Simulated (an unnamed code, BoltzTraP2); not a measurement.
## Carriers in LiC

How do electrons and holes move in LiC? Find the band edges, their curvature and the transport coefficients against doping.

Main program and level: unnamed code; DFT PBEsol, scalar-relativistic, plane waves, PAW.

## Step 1: Set-up

Symmetry: Immm, No. 71, orthorhombic system. The conventional cell has a = 3.652 Å, b = 4.831 Å, c = 5.434 Å, α = 90.00°, β = 90.00°, γ = 90.00°. Li has 6 C at 2.21 to 2.40 Å nearest. Nearest to C lie 1 C at 1.23 Å and 6 Li at 2.21 to 2.40 Å. Farther neighbours are not listed.

## Step 2: A first look on a coarse mesh

A coarse mesh with broad smearing shows cheaply whether there is a gap and how far the cell is from rest. The later settings follow from it.

input.yaml

```yaml
crystal:
  lattice:
    - [-1.826, 2.4156, 2.7172]
    - [1.826, -2.4156, 2.7172]
    - [1.826, 2.4156, -2.7172]
  atoms:
    - { symbol: Li, position: [0.736, 0.236, 0.5] }
    - { symbol: Li, position: [0.264, 0.764, 0.5] }
    - { symbol: C, position: [0.1269, 0.0, 0.1269] }
    - { symbol: C, position: [0.8731, 0.0, 0.8731] }
kpoints:
  mp_grid: { grid: [6, 6, 6] }
hamiltonian:
  xc: pbesol
scf:
  occupations: { method: gaussian, width: 0.05 }
output:
  forces: true
  stress: true
  eigenvalues: true
```

Command:

```bash
dft run input.yaml --threads 2 --pin off --max-ram 5120MiB --backend cpu --events-out ev --progress --plain --runs-dir out
```

Numbers of over 12 decimals in the logs are rounded to 6 here.

Log:

```text
Engine: dft, aarch64-unknown-linux-gnu
Pseudopotentials: kind: paw
Pseudopotential: Li, paw, valence charge 3, recommended cutoff 420 eV (normal), Li.paw
Pseudopotential: C, paw, valence charge 4, recommended cutoff 420 eV (normal), C.paw
Functional definition: PBEsol
  exchange = pbesol_x
  correlation = pbesol_c
Crystal: 4 atoms, lattice volume = 47.941 Å³
Basis set: ecut = 420 eV, 923 PW (Γ), exchange–correlation on 60×60×60 points (8 copies of the dense FFT grid, shifted against one another)
Bands: 11, of which v1, the nominal top of the filled ones, is band 7 counted from 1 (6 counted from 0)
Symmetry: 8 space group operations
Space group: Immm (ITA 71), of the structure as read, at distance tolerance 3.6e-5 Å
k-points: 46 of 216
Non-local potential: Li, projectors of the file, l = 0: 3, l = 1: 2, l = 2: 1
Non-local potential: C, projectors of the file, l = 0: 2, l = 1: 2, l = 2: 1
PAW form: soft (Blöchl's): semilocal exchange-correlation on the pseudo side does not see the compensation charge
PAW frozen core: C, regenerated for the run's functional, and the local potential with it (the file was generated under x = pbe(κ = 0.804, μ = 0.219515), c = pbe(β = 0.066725))
PAW one-centre angular grid: Li, 110 points (default); XC on 64 Gauss nodes
PAW one-centre angular grid: C, 110 points (default); XC on 64 Gauss nodes
Initial density: superposition of atomic densities (neutral atoms: chi_scale 0, normalization atom), corrected by the library's trained network
Initial wavefunctions: pseudopotential atomic-orbital guess
Functional: x = pbesol(κ = 0.804, μ = 0.123457), c = pbesol(β = 0.046)
SCF iter   1: F=—  HF=-899.063733 eV  |F-HF|=—  |Δ(HF+E_count)|=         —  Δρ=5.72e-3  dr2=2.01e-2  ethr=1.77e-3  ⟨swp⟩=4.9  Hψ=2771  notcnv=0
preconditioner: auto → none  [insulator: Δε(μ)=3.416 eV  Ē_g=10.962 eV  σ=0.050 eV  W_gap=1.00  n_scr=12 (ndim 8)  ℏωp=17.0 eV  f_vac=0.013  D(μ)=0.00/eV (n_scr^D=0)  ε∞_Penn≈3.4]
SCF iter   2: F=—  HF=-899.058743 eV  |F-HF|=—  |Δ(HF+E_count)|=   4.99e-3  Δρ=1.39e-3  dr2=6.67e-4  ethr=1.44e-4  ⟨swp⟩=2.5  Hψ=1238  notcnv=0
SCF iter   3: F=—  HF=-899.058810 eV  |F-HF|=—  |Δ(HF+E_count)|=   6.70e-5  Δρ=5.17e-4  dr2=8.31e-5  ethr=4.76e-6  ⟨swp⟩=3.0  Hψ=876  notcnv=0
SCF iter   4: F=—  HF=-899.058903 eV  |F-HF|=—  |Δ(HF+E_count)|=   9.29e-5  Δρ=2.16e-4  dr2=1.53e-5  ethr=5.93e-7  ⟨swp⟩=2.5  Hψ=815  notcnv=0
SCF iter   5: F=—  HF=-899.058924 eV  |F-HF|=—  |Δ(HF+E_count)|=   2.12e-5  Δρ=4.29e-5  dr2=6.49e-7  ethr=1.09e-7  ⟨swp⟩=2.0  Hψ=818  notcnv=0
SCF iter   6: F=-899.058926 eV  HF=-899.058926 eV  |F-HF|=9.92e-9  |Δ(HF+E_count)|=   1.22e-6  Δρ=4.75e-6  dr2=8.66e-9  ethr=7.14e-10  ⟨swp⟩=6.0  Hψ=2372  notcnv=0
SCF 1 converged in 6 iterations: F = -899.058926 eV  dr2 = 8.66e-9
  greatest PAW one-centre occupation: 1.000 electrons in one spin orbital (limit 2), on the Li atom at site 1 (counted from 0), in its partial waves of l = 0
SCF converged after 6 iterations
Free energy (F): -899.058926 eV
Harris-Foulkes:  -899.058926 eV  (|F-HF|=9.92e-9)
Internal energy: -899.058926 eV  (E = F + TS)
E sigma→0 (E₀):  -899.058926 eV
Fermi energy:    2.583628 eV
--- Per-component energies (eV) ---
  E_band       = -195.704201
  E_kinetic    = 218.163286
  E_local      = -542.705871  (includes V_loc(G=0)·N_el)
  E_nonlocal   = -9.302772
  E_hartree    = 159.301751
  E_xc         = -115.135490
  E_vxc        = -144.083701  (∫ρ·V_xc dr)
  E_paw        = -229.487934  (= ΣΔE_a)
  E_vpaw       = -36.379912  (= ΣTr[D̂ρ^β])
  E_aug_tail   = 0.000047  (compensation charges beyond the density's cutoff)
  E_ewald      = -379.934143
  E_core_change = 0.042201  (= ΣΔE_core)
  E_smearing   = -0.000000  (= −TS)
  E_closure    = 0.000000  (closes the sum)
  Σ components = -899.058926   (vs F -899.058926, Δ=0.00e0)
--- Forces (eV/Å), atoms counted from 1 ---
  atom   1  Li     0.00000000     0.00000000     0.04047666
  atom   2  Li    -0.00000000    -0.00000000    -0.04047666
  atom   3  C     -0.00000000     2.74022519     0.00000000
  atom   4  C      0.00000000    -2.74022519    -0.00000000
  max |Σ_I F_I| component: 4.44e-16 eV/Å
--- Stress (GPa, compression-positive) ---
       -2.106315       0.000000       0.000000
        0.000000       9.132525      -0.000000
        0.000000      -0.000000      -2.409781
  P = ⅓ Tr σ = 1.5388 GPa (15.388 kbar)
--- Band table (eV; the first three rows and the last of 46) ---
  k-point 0: bands = [... 3 lower, -1.1740, -0.9864, 0.3457, 0.4831, 4.3228, 7.5845, 8.3838, 10.4351]
  k-point 1: bands = [... 3 lower, -1.8171, -0.4419, 0.0425, 0.2864, 4.8715, 6.6197, 8.8327, 10.2910]
  k-point 2: bands = [... 3 lower, -2.2310, -0.8527, -0.4419, 0.5692, 5.0160, 5.9444, 9.9311, 10.9358]
  k-point 45: bands = [... 3 lower, -2.8826, -1.3084, -0.3247, 0.0409, 7.8559, 8.7577, 8.8248, 10.0318]
```

The job ended after 0.77 s (2 threads of Arm Neoverse V2, shared host; peak memory 0.3 GiB).

The column dr2 measures how far the density is from self-consistency, as an energy; F and HF (Harris–Foulkes) agree once it is small.

Numbers from this step:

```yaml
free_energy: -899.0589 eV
pressure: 1.539 GPa
energy_per_atom: -224.7647 eV
volume_per_atom: 11.99 Å³
vbm_k: 0.1667, 0.1667, 0.3333
cbm_k: 0, 0, 0
gap_on_the_ground_state_mesh: 3.479 eV
direct_gap_on_the_ground_state_mesh: 3.702 eV
```

Force by atom:

| atom | x (eV/Å) | y (eV/Å) | z (eV/Å) | size |
| --- | --- | --- | --- | --- |
| Li1 | 0.00 | 0.00 | 0.04 | 0.04 |
| Li2 | 0.00 | 0.00 | -0.04 | 0.04 |
| C3 | 0.00 | 2.74 | 0.00 | 2.74 |
| C4 | 0.00 | -2.74 | 0.00 | 2.74 |

The cell starts compressed (1.5 GPa), and the mesh shows a gap of 3.48 eV.

## Step 3: Run at the given cell

The cell keeps its given size, so that the results do not carry the functional's error in volume. The ions relax in it.

input.yaml, the sections that differ from step 2:

```yaml
kpoints:
  mp_grid: { grid: [8, 8, 8] }
scf:
  occupations: { method: gaussian, width: 0.02 }
output:
  forces: true
  stress: true
  eigenvalues: true
  populations: true
relax:
  adjacent_minimum: "off"
  f_tol: 0.001
  max_steps: 60
# crystal, hamiltonian: as in step 2
```

Log:

```text
Warning: output.stress: scf.convergence.dr2_threshold = 1e-9 eV (the default of a walk held to its f_tol) is looser than the 4e-10 eV advised for a printed stress (1e-10 eV for each atom of the cell: 4). What an SCF threshold leaves in a stress goes as its square root, and in the free energy as the threshold itself, and one threshold admits the most on a small cell: [figures from the program's tests cut] Every solve  [...]
[...]
Crystal: 4 atoms, lattice volume = 47.941 Å³
Basis set: ecut = 420 eV, 923 PW (Γ), exchange–correlation on 60×60×60 points (8 copies of the dense FFT grid, shifted against one another)
Bands: 11, of which v1, the nominal top of the filled ones, is band 7 counted from 1 (6 counted from 0)
Symmetry: 8 space group operations
[...]
k-points: 95 of 512
[...]
SCF iter   1: F=—  HF=-899.063737 eV  |F-HF|=—  |Δ(HF+E_count)|=         —  Δρ=5.72e-3  dr2=2.01e-2  ethr=1.77e-3  ⟨swp⟩=5.5  Hψ=5818  notcnv=0
[...]
SCF iter   6: F=-899.058917 eV  HF=-899.058917 eV  |F-HF|=9.42e-9  |Δ(HF+E_count)|=   1.19e-6  Δρ=4.66e-6  dr2=8.38e-9  ethr=7.14e-10  ⟨swp⟩=6.0  Hψ=4894  notcnv=0
SCF 1 converged in 6 iterations: F = -899.058917 eV  dr2 = 8.38e-9
[...]
relax step   1: F+E_penalty+E_count = -899.05891666 eV  Δ(F+E_penalty+E_count) = +0.000e0 eV  max|allowed force component| = 2.740e0 eV/Å  Δτ_max = 0.0000 Å  (6 SCF iters, dr2 threshold 1.00e-7 eV, accepted)
[...]
iter 1 solved again at ethr=1.30e-4 eV; its pass at ethr=3.10e-3 eV (dr2=1.82e-2 eV) is discarded
[...]
SCF iter   6: F=-899.101251 eV  HF=-899.101251 eV  |F-HF|=2.95e-10  |Δ(HF+E_count)|=   3.60e-9  Δρ=1.77e-6  dr2=6.78e-10  ethr=8.33e-11  ⟨swp⟩=1.0  Hψ=2864  notcnv=0
SCF 2 converged in 6 iterations: F = -899.101251 eV  dr2 = 6.78e-10
relax step   2: F+E_penalty+E_count = -899.10125141 eV  Δ(F+E_penalty+E_count) = -4.233e-2 eV  max|allowed force component| = 3.487e-1 eV/Å  Δτ_max = 0.0139 Å  (6 SCF iters, dr2 threshold 1.00e-4 eV, accepted)
SCF iter   1: F=—  HF=-899.102190 eV  |F-HF|=—  |Δ(HF+E_count)|=         —  Δρ=9.54e-4  dr2=4.40e-4  ethr=1.64e-5  ⟨swp⟩=2.0  Hψ=3417  notcnv=0
[...]
SCF iter   6: F=-899.102015 eV  HF=-899.102015 eV  |F-HF|=1.14e-13  |Δ(HF+E_count)|=  6.39e-11  Δρ=1.30e-7  dr2=3.43e-12  ethr=1.31e-12  ⟨swp⟩=1.0  Hψ=2850  notcnv=0
SCF 3 converged in 6 iterations: F = -899.102015 eV  dr2 = 3.43e-12
relax step   3: F+E_penalty+E_count = -899.10201498 eV  Δ(F+E_penalty+E_count) = -7.636e-4 eV  max|allowed force component| = 2.350e-2 eV/Å  Δτ_max = 0.0021 Å  (6 SCF iters, dr2 threshold 7.60e-6 eV, accepted)
[...]
relax step   4: F+E_penalty+E_count = -899.10202106 eV  Δ(F+E_penalty+E_count) = -6.081e-6 eV  max|allowed force component| = 7.303e-4 eV/Å  Δτ_max = 0.0006 Å  (6 SCF iters, dr2 threshold 3.45e-8 eV, accepted)
[...]
SCF iter   6: F=-899.102021 eV  HF=-899.102021 eV  |F-HF|=2.27e-12  |Δ(HF+E_count)|=  6.25e-12  Δρ=1.48e-7  dr2=8.61e-12  ethr=1.00e-12  ⟨swp⟩=2.0  Hψ=2708  notcnv=0
SCF 5 converged in 6 iterations: F = -899.102021 eV  dr2 = 8.61e-12
relax step   5: F+E_penalty+E_count = -899.10202106 eV  Δ(F+E_penalty+E_count) = +2.728e-12 eV  max|allowed force component| = 7.307e-4 eV/Å  Δτ_max = 0.0000 Å  (6 SCF iters, accepted)
SCF converged after 6 iterations
Free energy (F): -899.102021 eV
[...]
Internal energy: -899.102021 eV  (E = F + TS)
E sigma→0 (E₀):  -899.102021 eV
Fermi energy:    2.545160 eV
[...]
--- Forces (eV/Å), atoms counted from 1 ---
  atom   1  Li     0.00000000     0.00000000    -0.00073069
  atom   2  Li    -0.00000000    -0.00000000     0.00073069
  atom   3  C     -0.00000000     0.00013851     0.00000000
  atom   4  C      0.00000000    -0.00013851    -0.00000000
  max |Σ_I F_I| component: 3.47e-18 eV/Å
--- Stress (GPa, compression-positive) ---
       -1.917578       0.000000       0.000000
        0.000000      -1.315179      -0.000000
        0.000000      -0.000000      -2.317401
  P = ⅓ Tr σ = -1.8501 GPa (-18.501 kbar)
--- Band table (eV; the first three rows and the last of 95) ---
  k-point 0: bands = [... 3 lower, -1.2877, -0.9530, 0.4892, 0.6106, 4.1646, 7.3361, 8.3658, 10.5389]
  k-point 1: bands = [... 3 lower, -1.7380, -0.5077, 0.2929, 0.4298, 4.4915, 6.8054, 8.6371, 10.3246]
  k-point 2: bands = [... 3 lower, -2.1571, -0.5018, -0.1013, 0.4352, 5.2398, 5.6043, 9.2987, 10.6175]
  k-point 94: bands = [... 3 lower, -2.9883, -1.2266, -0.2311, 0.0239, 7.8950, 8.4845, 8.5418, 10.1252]
--- Relaxed structure (5 steps of the walk, 5 accepted, 0 SCFs on fresh bases) ---
  F+E_penalty+E_count = -899.10202106 eV   max|allowed force component| = 7.307e-4 eV/Å
  atoms:
    - { symbol: Li, position: [0.738279, 0.238279, 0.5] }
    - { symbol: Li, position: [0.261721, 0.761721, 0.500000] }
    - { symbol: C, position: [0.130223, 0, 0.130223] }
    - { symbol: C, position: [0.869777, 0, 0.869777] }
--- Löwdin populations: 4 sites ---
  site symbol       q [e]
     0     Li      2.3160
     1     Li      2.3160
     2      C      4.6233
     3      C      4.6233
  spilling = 0.008677 (of n_electrons = 14.000000)
```

Wall time 6.6 s (2 threads); peak memory 0.35 GiB.

Relaxation path:

| step | energy less that of the first step (eV) | largest force component (eV/Å) |
| --- | --- | --- |
| 1 | 0.0000 | 2.7403 |
| 2 | -0.0423 | 0.3487 |
| 3 | -0.0431 | 0.0235 |
| 4 | -0.0431 | 0.0007 |
| 5 | -0.0431 | 0.0007 |

Forces are held to the 8 operations that the run works with; a distortion that breaks them can't arise in this run.

The atoms that moved most (Å):

| atom | dx | dy | dz | length |
| --- | --- | --- | --- | --- |
| C4 | 0.000 | -0.016 | 0.000 | 0.016 |
| C3 | 0.000 | 0.016 | 0.000 | 0.016 |
| Li1 | 0.000 | 0.000 | 0.012 | 0.012 |
| Li2 | 0.000 | 0.000 | -0.012 | 0.012 |

Final coordinates:

```xyz
4
Lattice="-1.8260 2.4156 2.7172 1.8260 -2.4156 2.7172 1.8260 2.4156 -2.7172" Properties=species:S:1:pos:R:3 pbc="T T T"
Li    0.0000    2.4156    1.2949
Li    1.8260    0.0000    1.4223
C     0.0000    0.6291    0.0000
C     0.0000    4.2021    0.0000
```

This step gave:

```yaml
free_energy: -899.1020 eV
pressure: -1.850 GPa
energy_per_atom: -224.7755 eV
vbm_k: 0.25, 0.25, 0.25
gap_on_the_ground_state_mesh: 3.239 eV
direct_gap_on_the_ground_state_mesh: 3.554 eV
```

The relaxation ends 11 meV an atom lower, with a largest force component of 7.3e-4 eV/Å.

## Step 4: Band mesh and path

A mesh of 12×12×12 points at fixed density shows where the extrema lie and feeds the interpolation.

input.yaml

```yaml
crystal:
  lattice:
    - [-1.826, 2.4156, 2.7172]
    - [1.826, -2.4156, 2.7172]
    - [1.826, 2.4156, -2.7172]
  atoms:
    - { symbol: Li, position: [0.7382793381, 0.2382793381, 0.5] }
    - { symbol: Li, position: [0.2617206619, 0.7617206619, 0.5] }
    - { symbol: C, position: [0.1302225076, 0.0, 0.1302225076] }
    - { symbol: C, position: [0.8697774924, 0.0, 0.8697774924] }
kpoints:
  mp_grid: { grid: [8, 8, 8] }
  band_path:
    path:
      - [[0.0, 0.0, 0.0], [0.5, 0.5, -0.5], [0.36290114, 0.63709886, -0.36290114]]
      - [[-0.36290114, 0.36290114, 0.36290114], [0.0, 0.0, 0.0], [0.44758176, -0.44758176, 0.44758176]]
      - [[0.55241824, 0.44758176, -0.44758176], [0.5, 0.5, -0.5]]
      - [[0.0, 0.0, 0.0], [0.0, 0.5, 0.0], [0.25, 0.25, 0.25], [0.5, 0.0, 0.0], [0.0, 0.0, 0.0], [0.0, 0.0, 0.5], [0.25, 0.25, 0.25]]
    npoints: 8
hamiltonian:
  xc: pbesol
scf:
  occupations: { method: gaussian, width: 0.01 }
  n_extra_bands: 10
output:
  eigenvalues: true
  boltztrap: { nscf_kmesh: [12, 12, 12] }
checkpoint:
  read: start.run
  write: ck
  compress: false
  write_wavefunctions: false
  write_every: 100000
```

Log:

```text
Warning: checkpoint.read: basis.xc_grid differs: saved 2, current 1 (points along each axis for each point of the dense box; where the key is left out runs that use forces, runs that use the stress, dielectric runs by a finite field, finite-displacement phonons, runs of phonons.displacement_patterns under a GGA or a meta-GGA, phonons by method: dfpt, dielectric runs by the response, runs on support functions, runs on [...]
[...]
Crystal: 4 atoms, lattice volume = 47.941 Å³
Basis set: ecut = 420 eV, 923 PW (Γ)
Bands: 17, of which v1, the nominal top of the filled ones, is band 7 counted from 1 (6 counted from 0)
Symmetry: 8 space group operations
[...]
k-points: 95 of 512
[...]
SCF iter   1: F=—  HF=-899.102052 eV  |F-HF|=—  |Δ(HF+E_count)|=         —  Δρ=1.09e-6  dr2=3.99e-10  ethr=8.22e-8  ⟨swp⟩=3.3  Hψ=12573  notcnv=0
eigensolver tolerance schedule: the retry pair's looser diagonalisation over-reported the residual by 28830.35 of it (diagonalisation noise at 3.25 of the residual, at the tolerance the schedule requests for it); recorded, not acted on — ethr = c·dr2/N_el stays at c = 1.0e-1
[...]
SCF iter   6: F=-899.102052 eV  HF=-899.102052 eV  |F-HF|=1.14e-13  |Δ(HF+E_count)|=    0.00e0  Δρ=2.44e-9  dr2=2.78e-15  ethr=1.00e-12  ⟨swp⟩=1.0  Hψ=3610  notcnv=0
SCF 1 converged in 6 iterations: F = -899.102052 eV  dr2 = 2.78e-15
[...]
NSCF: frozen V_eff on 92 k-points
[...]
SCF converged after 6 iterations
Free energy (F): -899.102052 eV
[...]
Internal energy: -899.102052 eV  (E = F + TS)
E sigma→0 (E₀):  -899.102052 eV
Fermi energy:    2.545169 eV
[...]
--- Band table (eV; the first three rows and the last of 95) ---
  k-point 0: bands = [... 3 lower, -1.2877, -0.9530, 0.4892, 0.6106, 4.1646, 7.3362, 8.3659, 10.5390, ... 6 higher]
  k-point 1: bands = [... 3 lower, -1.7380, -0.5077, 0.2930, 0.4298, 4.4916, 6.8054, 8.6372, 10.3246, ... 6 higher]
  k-point 2: bands = [... 3 lower, -2.1570, -0.5018, -0.1013, 0.4352, 5.2398, 5.6043, 9.2988, 10.6175, ... 6 higher]
  k-point 94: bands = [... 3 lower, -2.9883, -1.2266, -0.2310, 0.0239, 7.8950, 8.4846, 8.5418, 10.1253, ... 6 higher]
```

Wall time 4.8 s (2 threads); peak memory 0.34 GiB; 9.4 s of CPU time.

This step gave:

```yaml
free_energy: -899.1021 eV
```

Electronic bands along the path, in eV, zero at the Fermi level of the run; v1 is the highest filled band, c1 the lowest empty one:

| point | v4 | v3 | v2 | v1 | c1 | c2 | c3 | c4 |
| --- | --- | --- | --- | --- | --- | --- | --- | --- |
| Γ | -3.83 | -3.50 | -2.06 | -1.94 | 1.62 | 4.79 | 5.82 | 7.99 |
| halfway | -4.83 | -3.88 | -2.38 | -1.96 | 3.56 | 5.33 | 6.31 | 7.45 |
| X | -5.53 | -3.77 | -2.78 | -2.52 | 5.35 | 5.94 | 6.00 | 7.58 |
| halfway | -5.42 | -3.71 | -3.10 | -2.41 | 5.43 | 5.44 | 5.72 | 7.81 |
| F2 | -5.11 | -3.63 | -3.54 | -2.33 | 4.40 | 5.09 | 5.21 | 9.04 |
| jump to Σ0 | -5.11 | -3.63 | -3.54 | -2.33 | 4.40 | 5.09 | 5.21 | 9.04 |
| halfway | -4.05 | -3.84 | -2.65 | -2.44 | 2.70 | 3.22 | 5.25 | 8.37 |
| Γ | -3.83 | -3.50 | -2.06 | -1.94 | 1.62 | 4.79 | 5.82 | 7.99 |
| halfway | -5.40 | -3.04 | -2.24 | -1.81 | 3.56 | 4.64 | 5.86 | 6.62 |
| Y0 | -5.56 | -3.75 | -2.75 | -2.43 | 5.34 | 5.82 | 5.87 | 7.49 |
| jump to U0 | -5.56 | -3.75 | -2.75 | -2.43 | 5.34 | 5.82 | 5.87 | 7.49 |
| halfway | -5.54 | -3.77 | -2.77 | -2.50 | 5.35 | 5.91 | 5.96 | 7.55 |
| X | -5.53 | -3.77 | -2.78 | -2.52 | 5.35 | 5.94 | 6.00 | 7.58 |
| jump to Γ | -3.83 | -3.50 | -2.06 | -1.94 | 1.62 | 4.79 | 5.82 | 7.99 |
| halfway | -4.12 | -3.82 | -2.48 | -2.21 | 2.21 | 4.27 | 6.15 | 7.77 |
| R | -4.39 | -4.34 | -2.53 | -2.48 | 1.86 | 5.60 | 6.38 | 6.93 |
| halfway | -4.66 | -4.19 | -2.88 | -2.02 | 2.12 | 4.62 | 7.20 | 7.92 |
| W | -4.89 | -3.79 | -3.42 | -1.62 | 2.38 | 4.14 | 7.72 | 8.97 |
| halfway | -5.38 | -3.19 | -2.93 | -1.76 | 3.13 | 3.91 | 7.69 | 8.57 |
| S | -5.70 | -2.63 | -2.28 | -2.08 | 3.73 | 4.42 | 6.69 | 6.83 |
| halfway | -5.04 | -2.70 | -2.24 | -2.12 | 2.75 | 4.64 | 6.29 | 7.22 |
| Γ | -3.83 | -3.50 | -2.06 | -1.94 | 1.62 | 4.79 | 5.82 | 7.99 |
| halfway | -4.70 | -3.05 | -2.65 | -2.11 | 2.69 | 3.06 | 6.75 | 8.07 |
| T | -5.00 | -3.61 | -3.09 | -1.82 | 1.74 | 3.77 | 8.44 | 8.69 |
| halfway | -4.95 | -3.70 | -3.27 | -1.71 | 2.04 | 3.94 | 8.04 | 8.81 |
| W | -4.89 | -3.79 | -3.42 | -1.62 | 2.38 | 4.14 | 7.72 | 8.97 |

The electronic bands as a text plot (rows in eV, shown from -5.7 to 6.5 only; labels by their first letter):

```
    6.2 | ++++              +     +++++++          ++   ++
    5.7 |+   +++++     +++++ ++ +++     +            +++
    5.2 |  ++ ++++++ ++        ++++    + +
    4.7 |++       +++    +++++++      +   +        +++++
    4.2 |    +          +     +    +++     ++++  ++     +      ++
    3.7 |   +      ++  +     +                 ++++      +  +++
    3.2 |           +++                            +      ++
    2.7 |  +          +                      ++     +     +
    2.2 | +            +    +       +++  ++++        +  ++ +   ++
    1.7 |+              ++++       +   ++             ++    +++
    1.2 |
    0.7 |
    0.1 |
   -0.4 |
   -0.9 |
   -1.4 |                                   *                   *
   -1.9 |*****           *******   *      ** ****** ***** ******
   -2.4 |  **************  ***************      *****   ***
   -2.9 |     ****  ***    * *  ***       *   ***   **  *******
   -3.4 |**       **   ****   ***  **      ****       **   ******
   -3.9 |********* ********      ******    **         **       **
   -4.4 |  *        **     *          *****          *  **
   -4.9 |   **     *        *              ***      *     *******
   -5.4 |     *****          ******           ******
         Γ     X F|Σ      Γ     YX|Γ    R   W    S    Γ      T  W
```

On this path the gap is indirect, 3.24 eV, with the valence top at W and the conduction bottom at Γ. The least direct gap is 3.55 eV.

(Part 1 of 3 ends here.)

[Launcher and loader lines and one remark on files are left out of these logs.]

[Logs are printed without paths, hosts, clocks, repeated set-up lines and the standing remarks that a program may print on its own settings, such as how far it seeks lower states.]

[Hosts, paths, dates, database ids (printed as entryN), source tags and the programs' standing remarks are cut or masked in the printed files.]
